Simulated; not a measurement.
**EuGa2Sb2: parallel and opposed starts**

Aim: find out whether EuGa2Sb2 carries moments, and which collinear order costs least.

Calculated with an electronic-structure code; PBEsol with U = 6 eV on Eu f; plane-wave spin-polarised DFT, collinear, default PAW files, self-consistent single point.

This is a report of a sequence of runs, with most program output left out.

## Step 1: The starting structure

Symmetry: Pnma, No. 62, orthorhombic system. The conventional cell has a = 18.259 Å, b = 4.348 Å, c = 6.716 Å, α = 90.00°, β = 90.00°, γ = 90.00°. Eu has 5 Ga at 3.21 to 3.48 Å and 6 Sb at 3.39 to 3.48 Å nearest. Ga has 1 Ga at 2.51 Å and 3 Sb at 2.69 to 2.70 Å and 3 Eu at 3.45 to 3.48 Å nearest. Nearest to Ga lie 1 Ga at 2.51 Å and 3 Sb at 2.69 to 2.88 Å and 2 Eu at 3.21 Å. Sb has 3 Ga at 2.69 to 2.70 Å and 3 Eu at 3.39 to 3.45 Å nearest. Nearest to Sb lie 3 Ga at 2.69 to 2.88 Å and 3 Eu at 3.44 to 3.48 Å. Farther neighbours are not listed.

## Step 2: Run 1 (ferro ++++)

The first start has every moment pointing the same way.

input.yaml

```yaml
crystal:
  lattice:
    - [18.25863421, 0.0, 0.0]
    - [0.0, 4.34833245, 0.0]
    - [0.0, 0.0, 6.71559364]
  atoms:
    - { symbol: Eu, position: [0.384213, 0.75, 0.73182108], spin: 7.0 }
    - { symbol: Eu, position: [0.884213, 0.75, 0.76817892], spin: 7.0 }
    - { symbol: Eu, position: [0.615787, 0.25, 0.26817892], spin: 7.0 }
    - { symbol: Eu, position: [0.115787, 0.25, 0.23182108], spin: 7.0 }
    - { symbol: Ga, position: [0.2079611, 0.75, 0.54840402] }
    - { symbol: Ga, position: [0.7079611, 0.75, 0.95159598] }
    - { symbol: Ga, position: [0.7920389, 0.25, 0.45159598] }
    - { symbol: Ga, position: [0.2920389, 0.25, 0.04840402] }
    - { symbol: Ga, position: [0.5707278, 0.75, 0.9390565] }
    - { symbol: Ga, position: [0.0707278, 0.75, 0.5609435] }
    - { symbol: Ga, position: [0.4292722, 0.25, 0.0609435] }
    - { symbol: Ga, position: [0.9292722, 0.25, 0.4390565] }
    - { symbol: Sb, position: [0.21277926, 0.75, 0.94813033] }
    - { symbol: Sb, position: [0.71277926, 0.75, 0.55186967] }
    - { symbol: Sb, position: [0.78722074, 0.25, 0.05186967] }
    - { symbol: Sb, position: [0.28722074, 0.25, 0.44813033] }
    - { symbol: Sb, position: [0.4698511, 0.75, 0.26854314] }
    - { symbol: Sb, position: [0.9698511, 0.75, 0.23145686] }
    - { symbol: Sb, position: [0.5301489, 0.25, 0.73145686] }
    - { symbol: Sb, position: [0.0301489, 0.25, 0.76854314] }
magnetization:
  spin_polarized: true
kpoints:
  mp_grid: { grid: [2, 8, 6] }
hamiltonian:
  xc: pbesol
  hubbard:
    sites: [{ species: Eu, l: f, u_eff: 6.0 }]
    projectors: ortho-atomic
scf:
  occupations: { method: fermi_dirac, width: 0.1 }
  lower_state_search: "off"
checkpoint:
  write: ground.run
  compress: false
  write_wavefunctions: false
  write_every: 100000
```

The run is started by

```sh
$ dft run input.yaml --threads 32 --pin off --max-ram 143360MiB --backend cuda --events-out ev --progress --plain --runs-dir out
```

Elapsed: 5.7 s, on 1 × NVIDIA GB200 with 32 threads of Arm Neoverse V2, shared host; peak memory 2.7 GiB.

Site moment by atom:

```tsv
atom	site moment (μB)
Eu1	6.93
Eu2	6.93
Eu3	6.93
Eu4	6.93
Ga5	-0.01
Ga6	-0.01
Ga7	-0.01
Ga8	-0.01
Ga9	-0.01
Ga10	-0.01
Ga11	-0.01
Ga12	-0.01
Sb13	-0.02
Sb14	-0.02
Sb15	-0.02
Sb16	-0.02
Sb17	-0.02
Sb18	-0.02
Sb19	-0.02
Sb20	-0.02
```

The run ends ferromagnetic, with moments up to 6.93 μB.

## Step 3: Start 2: antiferro q=(0,1/2,0) +−+−+−+−

Wavevectors q are in fractions of the reciprocal vectors of the first cell as typed.

Opposed moments come next; the k mesh has the same density, so that energies compare.

The cell is doubled to 40 atoms to hold this order.

input.yaml

```yaml
crystal:
  lattice:
    - [18.25863421, 0.0, 0.0]
    - [0.0, 8.6966649, 0.0]
    - [0.0, 0.0, 6.71559364]
  atoms:
    - { symbol: Eu, position: [0.384213, 0.375, 0.73182108], spin: 7.0 }
    - { symbol: Eu, position: [0.384213, 0.875, 0.73182108], spin: -7.0 }
    - { symbol: Eu, position: [0.884213, 0.375, 0.76817892], spin: 7.0 }
    - { symbol: Eu, position: [0.884213, 0.875, 0.76817892], spin: -7.0 }
    - { symbol: Eu, position: [0.615787, 0.125, 0.26817892], spin: 7.0 }
    - { symbol: Eu, position: [0.615787, 0.625, 0.26817892], spin: -7.0 }
    - { symbol: Eu, position: [0.115787, 0.125, 0.23182108], spin: 7.0 }
    - { symbol: Eu, position: [0.115787, 0.625, 0.23182108], spin: -7.0 }
[... 28 atom lines left out ...]
    - { symbol: Sb, position: [0.5301489, 0.125, 0.73145686] }
    - { symbol: Sb, position: [0.5301489, 0.625, 0.73145686] }
    - { symbol: Sb, position: [0.0301489, 0.125, 0.76854314] }
    - { symbol: Sb, position: [0.0301489, 0.625, 0.76854314] }
magnetization:
  spin_polarized: true
kpoints:
  mp_grid: { grid: [2, 4, 6] }
hamiltonian:
  xc: pbesol
  hubbard:
    sites: [{ species: Eu, l: f, u_eff: 6.0 }]
    projectors: ortho-atomic
scf:
  occupations: { method: fermi_dirac, width: 0.1 }
  lower_state_search: "off"
checkpoint:
  write: ground.run
  compress: false
  write_wavefunctions: false
  write_every: 100000
```

It took 8.7 s on 1 × NVIDIA GB200 with 32 threads; peak memory 5 GiB; 2 min of CPU time.

Site moment by element, in μB:

```tsv
element	atoms	mean	spread (r.m.s.)	least	largest
Eu	8	0.00	6.93	-6.93	6.93
Ga	16	0.00	0.00	0.00	0.00
Sb	16	0.00	0.00	0.00	0.00
```

The atoms farthest from the mean of their element:

```tsv
atom	x, y, z (Å)	site moment (μB)
Eu1	7.02, 3.26, 4.91	6.93
Eu2	7.02, 7.61, 4.91	-6.93
Eu3	16.14, 3.26, 5.16	6.93
Eu4	16.14, 7.61, 5.16	-6.93
Eu5	11.24, 1.09, 1.80	6.93
Eu6	11.24, 5.44, 1.80	-6.93
Eu7	2.11, 1.09, 1.56	6.93
Eu8	2.11, 5.44, 1.56	-6.93
```

The run ends antiferromagnetic, with moments up to 6.93 μB, 0.171 meV an atom above the first run in free energy.

## Step 4: Run 3 (antiferro ++−−)

A self-consistent run from these starting moments shows which magnetic state they lead to.

input.yaml

```yaml
crystal:
  lattice:
    - [18.25863421, 0.0, 0.0]
    - [0.0, 4.34833245, 0.0]
    - [0.0, 0.0, 6.71559364]
  atoms:
    - { symbol: Eu, position: [0.384213, 0.75, 0.73182108], spin: 7.0 }
    - { symbol: Eu, position: [0.884213, 0.75, 0.76817892], spin: 7.0 }
    - { symbol: Eu, position: [0.615787, 0.25, 0.26817892], spin: -7.0 }
    - { symbol: Eu, position: [0.115787, 0.25, 0.23182108], spin: -7.0 }
    - { symbol: Ga, position: [0.2079611, 0.75, 0.54840402] }
    - { symbol: Ga, position: [0.7079611, 0.75, 0.95159598] }
    - { symbol: Ga, position: [0.7920389, 0.25, 0.45159598] }
    - { symbol: Ga, position: [0.2920389, 0.25, 0.04840402] }
    - { symbol: Ga, position: [0.5707278, 0.75, 0.9390565] }
    - { symbol: Ga, position: [0.0707278, 0.75, 0.5609435] }
    - { symbol: Ga, position: [0.4292722, 0.25, 0.0609435] }
    - { symbol: Ga, position: [0.9292722, 0.25, 0.4390565] }
    - { symbol: Sb, position: [0.21277926, 0.75, 0.94813033] }
    - { symbol: Sb, position: [0.71277926, 0.75, 0.55186967] }
    - { symbol: Sb, position: [0.78722074, 0.25, 0.05186967] }
    - { symbol: Sb, position: [0.28722074, 0.25, 0.44813033] }
    - { symbol: Sb, position: [0.4698511, 0.75, 0.26854314] }
    - { symbol: Sb, position: [0.9698511, 0.75, 0.23145686] }
    - { symbol: Sb, position: [0.5301489, 0.25, 0.73145686] }
    - { symbol: Sb, position: [0.0301489, 0.25, 0.76854314] }
magnetization:
  spin_polarized: true
kpoints:
  mp_grid: { grid: [2, 8, 6] }
hamiltonian:
  xc: pbesol
  hubbard:
    sites: [{ species: Eu, l: f, u_eff: 6.0 }]
    projectors: ortho-atomic
scf:
  occupations: { method: fermi_dirac, width: 0.1 }
  lower_state_search: "off"
checkpoint:
  write: ground.run
  compress: false
  write_wavefunctions: false
  write_every: 100000
```

Elapsed: 6.3 s, on 1 × NVIDIA GB200 with 32 threads; peak memory 2.7 GiB; 77 s of CPU time.

Site moment by atom:

```tsv
atom	site moment (μB)
Eu1	6.93
Eu2	6.93
Eu3	-6.93
Eu4	-6.93
Ga5	0.00
Ga6	0.00
Ga7	0.00
Ga8	0.00
Ga9	0.00
Ga10	0.00
Ga11	0.00
Ga12	0.00
Sb13	0.01
Sb14	0.01
Sb15	-0.01
Sb16	-0.01
Sb17	0.00
Sb18	0.00
Sb19	0.00
Sb20	0.00
```

The run ends antiferromagnetic, with moments up to 6.93 μB, 0.219 meV an atom below the first run in free energy.

## Step 5: Start 4: antiferro +−−+

The density is converged from the given moments; the state reached depends on that start.

input.yaml: that of step 4 with these lines changed.

```diff
@@ -7,5 +7,5 @@
     - { symbol: Eu, position: [0.384213, 0.75, 0.73182108], spin: 7.0 }
-    - { symbol: Eu, position: [0.884213, 0.75, 0.76817892], spin: 7.0 }
+    - { symbol: Eu, position: [0.884213, 0.75, 0.76817892], spin: -7.0 }
     - { symbol: Eu, position: [0.615787, 0.25, 0.26817892], spin: -7.0 }
-    - { symbol: Eu, position: [0.115787, 0.25, 0.23182108], spin: -7.0 }
+    - { symbol: Eu, position: [0.115787, 0.25, 0.23182108], spin: 7.0 }
     - { symbol: Ga, position: [0.2079611, 0.75, 0.54840402] }
```

Elapsed: 7.7 s, on 1 × NVIDIA GB200 with 32 threads; peak memory 3.8 GiB; 88 s of CPU time.

The run ends antiferromagnetic, with moments up to 6.93 μB, 0.128 meV an atom below the first run in free energy.

## Step 6: Start 5: antiferro q=(1/2,0,0) +−+−−+−+

This order needs a doubled cell of 40 atoms.

input.yaml

```yaml
crystal:
  lattice:
    - [36.51726842, 0.0, 0.0]
    - [0.0, 4.34833245, 0.0]
    - [0.0, 0.0, 6.71559364]
  atoms:
    - { symbol: Eu, position: [0.1921065, 0.75, 0.73182108], spin: 7.0 }
    - { symbol: Eu, position: [0.6921065, 0.75, 0.73182108], spin: -7.0 }
    - { symbol: Eu, position: [0.4421065, 0.75, 0.76817892], spin: 7.0 }
    - { symbol: Eu, position: [0.9421065, 0.75, 0.76817892], spin: -7.0 }
    - { symbol: Eu, position: [0.3078935, 0.25, 0.26817892], spin: -7.0 }
    - { symbol: Eu, position: [0.8078935, 0.25, 0.26817892], spin: 7.0 }
    - { symbol: Eu, position: [0.0578935, 0.25, 0.23182108], spin: -7.0 }
    - { symbol: Eu, position: [0.5578935, 0.25, 0.23182108], spin: 7.0 }
[... 28 atom lines left out ...]
    - { symbol: Sb, position: [0.26507445, 0.25, 0.73145686] }
    - { symbol: Sb, position: [0.76507445, 0.25, 0.73145686] }
    - { symbol: Sb, position: [0.01507445, 0.25, 0.76854314] }
    - { symbol: Sb, position: [0.51507445, 0.25, 0.76854314] }
magnetization:
  spin_polarized: true
kpoints:
  mp_grid: { grid: [1, 8, 6] }
hamiltonian:
  xc: pbesol
  hubbard:
    sites: [{ species: Eu, l: f, u_eff: 6.0 }]
    projectors: ortho-atomic
scf:
  occupations: { method: fermi_dirac, width: 0.1 }
  lower_state_search: "off"
checkpoint:
  write: ground.run
  compress: false
  write_wavefunctions: false
  write_every: 100000
```

The job ended after 8.5 s (1 × NVIDIA GB200 with 32 threads; peak memory 5.6 GiB; 1.7 min of CPU time).

The run ends antiferromagnetic, with moments up to 6.94 μB, 0.240 meV an atom below the first run in free energy.

## Step 7: Ranking

Lowest of the starts tried; no proof of the ground state. Ranking, by row:

```tsv
typed order	final state	order kept	energy over the lowest (meV an atom)	energy (meV a magnetic atom)	largest moment (μB)	net moment (μB a cell)	atoms
antiferro q=(1/2,0,0) +-+--+-+	antiferromagnetic	yes	0	0	6.936	0	40
antiferro ++--	antiferromagnetic	yes	0.021	0.105	6.935	0	20
antiferro +--+	antiferromagnetic	yes	0.112	0.562	6.932	0	20
ferro ++++	ferromagnetic	yes	0.24	1.199	6.927	28.01	20
antiferro q=(0,1/2,0) +-+-+-+-	antiferromagnetic	yes	0.411	2.056	6.931	0	40
```

## Step 8: Against a Heisenberg model

Couplings from a run on the lowest state (constrained moments), the nearest shells, then any above a tenth of the largest J:

```tsv
pair	distance (Å)	mean J (meV)	range within the shell (meV)
Eu–Eu	4.35	0.338	0
Eu–Eu	5.68	0.0990	0.044
Eu–Eu	5.96	0.0897	0.036
Eu–Eu	6.33	-0.0576	0
Eu–Eu	6.72	0.0241	0
Eu–Eu	8.00	0.0672	0
Eu–Eu	8.37	0.00335	0
Eu–Eu	8.57	-0.0840	0
```

With E = −Σ J e·e over ordered pairs, summed pair by pair out to 8.82 Å, the orders cost (meV a magnetic atom):

```tsv
typed order	self-consistent	from the couplings
antiferro q=(1/2,0,0) +-+--+-+	0.0	0.0
antiferro ++--	0.1	0.3
antiferro +--+	0.6	1.1
ferro ++++	1.2	0.6
antiferro q=(0,1/2,0) +-+-+-+-	2.1	2.4
```

## Step 9: What came out

| Item | Value |
| --- | --- |
| lowest state found | antiferromagnetic (typed antiferro q=(1/2,0,0) +−+−−+−+) |
| largest site moment in that state | 6.94 μB |
| net moment a cell in that state | 0 μB |
| next state | antiferromagnetic, 0.105 meV a magnetic atom higher |

Of the runs that finished, the antiferromagnetic state from the start «antiferro q=(1/2,0,0) +−+−−+−+» lies lowest, with moments up to 6.94 μB, 0.11 meV a magnetic atom below the next, another antiferromagnetic state. The two lowest states lie so close that the mesh, the functional or spin–orbit coupling could swap them. The moments on Eu change by no more than 1 % between the orders, so they keep their size. A coupling run on the lowest state with moments reads a negative rotation (-0.75 meV a cell at q = (0.00, 0.00, 0.00) of its cell, a point of a coarse mesh), so another order, collinear or not, may lie lower; for orders in the ranking the self-consistent energies outweigh this reading. The couplings rank the orders otherwise than the self-consistent runs; why was not tested. These are free energies at a smearing of 0.1 eV; extrapolated to zero width the step to the next state is 0.136 meV a magnetic atom.

To bear in mind: Only free energies at a smearing of 0.1 eV are compared; with states at the Fermi level the differences shift at zero width. Only 5 distinct collinear end states were compared; further patterns, canted and longer-period orders are not in the ranking. The cell is a computed entry of a database, at its computed volume; whether it is the phase that this substance takes at low temperature was not checked, so the results belong to this structure alone. The program's own search for lower states was off in the run that this rests on. The 4f shell is half filled, so it carries no orbital moment to first order.

[Logs and program files are shortened in this print: banners, set-up blocks, solver, clock and traceback lines can be left out without a mark of their own.]

[Logs are printed without paths, hosts, clocks, repeated set-up lines and the standing remarks that a program may print on its own settings, such as how far it seeks lower states.]

[Hosts, paths, dates, database ids (printed as entryN), source tags and the programs' standing remarks are cut or masked in the printed files.]

[Where a cell is said to come from a database of computed structures, the database is the Materials Project.]
